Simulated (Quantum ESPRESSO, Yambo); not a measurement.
# CaS (Oldhamite): Bethe-Salpeter spectra with Yambo, part 4 of 4

Aim: follow the lowest exciton of CaS (Oldhamite) as the mesh is refined.

Quantum ESPRESSO 7.5 and Yambo 5.3.0; PBE and many-body steps on it, plane waves. Known limits of the many-body steps: not at the basis limit; bindings not settled in the k mesh.

So far. Step 15 (Empty states on the mesh, 12×12×12 mesh, 56 bands): On this mesh the gap is 2.353 eV.

The database entry behind the starting cell differs from later determinations by our own check (0.1 to 0.3 % short, probably kX units), so it need not match the best structure at ambient conditions.

## 17. k mesh (12×12×12)

This step: Bethe-Salpeter equation on PBE with a scissors shift, plane waves, norm-conserving pseudopotentials.

bse13.in reads:

```
optics
bss
bse
em1s
dipoles
rim_cut
RandQpts= 1000000
RandGvec= 1 RL
Chimod= "HARTREE"
BSKmod= "SEX"
BSEmod= "resonant"
BSSmod= "d"
BSENGexx= 30 Ry
BSENGBlk= 4 Ry
% BSEQptR
 1 | 1 |
%
% BSEBands
 7 | 10 |
%
% BEnRange
 0 | 8 | eV
%
% BDmRange
 0.1 | 0.1 | eV
%
BEnSteps= 161
% BLongDir
 1 | 0 | 0 |
%
% BndsRnXs
 1 | 56 |
%
NGsBlkXs= 4 Ry
% LongDrXs
 1 | 1 | 1 |
%
% KfnQP_E
 2.029 | 1.0 | 1.0 |
%
WRbsWF
```

Run with:

```console
$ OMP_NUM_THREADS=1 mpirun -n 4 yambo -F bse13.in -J bse13 -C bse13 > bse13.log
```

Log:

```text
 Yambo, version 5.3.0

 [02] CORE Variables Setup
 =========================

  [... cell, symmetries and grids as in the set-up ...]

  [02.05] Energies & Occupations
  ==============================

  [X] === General ===
  [X] Electronic Temperature                        :  0.000000  0.000000 [eV K]
  [X] Bosonic    Temperature                        :  0.000000  0.000000 [eV K]
  [X] Finite Temperature mode                       : no
  [X] El. density                                   :  0.34814E+24 [cm-3]
[...]
[08.01.04] Independent Particles properties @q1
   ===============================================

   ==========================================================

   [BSE] Exchange components :   893
   [BSE] Correlation components :    59   331

    [08.01.05.01] Screened interaction header I/O
    =============================================

    [08.01.05.02] Main kernel loop
    ==============================

    [08.01.05.03] Wave-Function Phases
    ==================================

    [BSE] WF phases found       :  83.49248 [o/o]

   [08.01.06] BSE solver(s) @q1
   ============================

   [08.01.07] Diago Solver @q1
   ===========================

 [11] Game Over & Game summary
```

Numbers from this step:

```yaml
transitions_in_the_window: 6912
direct_gap_of_the_transition_levels: 5.191 eV
lowest_state: 4.930 eV
first_strong_exciton_over_a_fiftieth_of_the_strongest_listed: 4.946 eV
binding_of_the_lowest_state_below_the_direct_gap: 0.2617 eV
coulomb_term_of_one_mesh_cell: 0.2046 eV
```

The binding is 1.3 times the screened Coulomb term of one mesh cell (0.20 eV), so it is not shown settled.

The lowest state lies at 4.930 eV, 0.262 eV under the direct gap.

The window of bands is narrower than in the first exciton run, so this row is not like for like with it.

The program warns that the window of bands cuts a degenerate level, which breaks the symmetry of states and spectrum.

## 18. The runs together

```
                                   run      mesh  transitions  broadening (eV)  direct gap (eV)  lowest state (eV)  binding (eV)  mesh cell's term (eV)  tallest peak (eV)  height
                              excitons     6×6×6         3888              0.1            5.191              4.791         0.400                  0.404               6.70    12.5
            triplet (no exchange term)     6×6×6         3888              0.1            5.191              4.761         0.431                  0.404                  -       -
                   beyond Tamm-Dancoff     6×6×6         1944              0.1            5.191              4.792         0.399                  0.404               5.55    10.2
                 finite momentum (q 2)     6×6×6         2592              0.1                -              4.877             -                      -               7.30    8.54
                 finite momentum (q 3)     6×6×6         2592              0.1                -              5.040             -                      -               7.35    5.80
RPA with local fields (no direct term)     6×6×6         3888              0.1            5.191                  -             -                      -               8.50    11.0
                        k mesh (8×8×8)     8×8×8         9216              0.1            5.191                  -             -                      -               6.45    14.1
                     k mesh (12×12×12)  12×12×12         6912              0.1            5.191              4.930         0.262                  0.205               4.95    7.62
```

## 19. Outcome

| Property | Result |
| --- | --- |
| excitons | lowest state 4.791 eV (not settled in the k mesh) |
| triplet (no exchange term) | lowest state 4.761 eV (not settled in the k mesh) |
| beyond Tamm-Dancoff | lowest state 4.792 eV (not settled in the k mesh) |
| finite momentum (q 2) | lowest state 4.877 eV (not settled in the k mesh) |
| finite momentum (q 3) | lowest state 5.040 eV (not settled in the k mesh) |
| RPA with local fields (no direct term) | tallest peak 8.5 eV |
| k mesh (8×8×8) | tallest peak 6.5 eV |
| k mesh (12×12×12) | lowest state 4.930 eV (not settled in the k mesh) |

In words: On the 6×6×6 mesh the lowest exciton lies at 4.791 eV, 0.400 eV below the direct gap; one cell of the mesh carries a screened Coulomb term of 0.40 eV, so this binding is not shown settled. That state is dark or weak; the first strong one lies at 4.806 eV. Bindings below are those of the lowest state. Triplet (no exchange term), against «excitons (6×6×6)»: the lowest state moves by −0.030 eV (keys changed: BSENGexx, BEnRange and BEnSteps). Triplets are dark. Beyond Tamm-Dancoff, against «excitons (6×6×6)»: the lowest state stays within 0.01 eV (keys changed: BSEBands, BSEmod, BEnRange, BEnSteps and the band window). Finite momentum (q 2), against «excitons (6×6×6)»: the lowest state moves by +0.086 eV (keys changed: BSEBands, BSEQptR, BEnRange, BEnSteps and the band window). Finite momentum (q 3), against «excitons (6×6×6)»: the lowest state moves by +0.249 eV (keys changed: BSEBands, BSEQptR, BEnRange, BEnSteps and the band window). RPA with local fields (no direct term), against «excitons (6×6×6)»: the tallest peak goes from 6.70 eV to 8.50 eV (keys changed: BSKmod, BSSmod and BSHayTrs). k mesh (8×8×8), against «excitons (6×6×6)»: the tallest peak goes from 6.70 eV to 6.45 eV (keys changed: BndsRnXs, NGsBlkXs, BSENGBlk, BSSmod, BEnRange, BSHayTrs, BEnSteps and the mesh). k mesh (12×12×12), against «k mesh (8×8×8)»: the tallest peak goes from 6.45 eV to 4.95 eV (keys changed: BSEBands, BSSmod, BEnRange, BSHayTrs, BEnSteps, the mesh and the band window). A rigid shift treats all transitions alike. In the G0W0 table the openings from the upper filled bands to the empty bands at the same k run from +2.03 to +3.04 eV (median +2.43), where the shift is +2.03 eV, so peaks stand off by such differences. Lines within a few meV of each other can be one level split by numerical noise, or distinct levels. Screening is static and electronic alone, and only transitions inside the band window count.

[Paths, hosts, dates, memory and timing lines, banners, echoed tables and standing remarks are left out of the program output.]

[Logs are printed without paths, hosts, clocks, repeated set-up lines and the standing remarks that a program may print on its own settings, such as how far it seeks lower states.]

[Runs of the session that timed out or met a known fault of the program may be left out.]

[Hosts, paths, dates, database ids (printed as entryN), source tags and the programs' standing remarks are cut or masked in the printed files.]
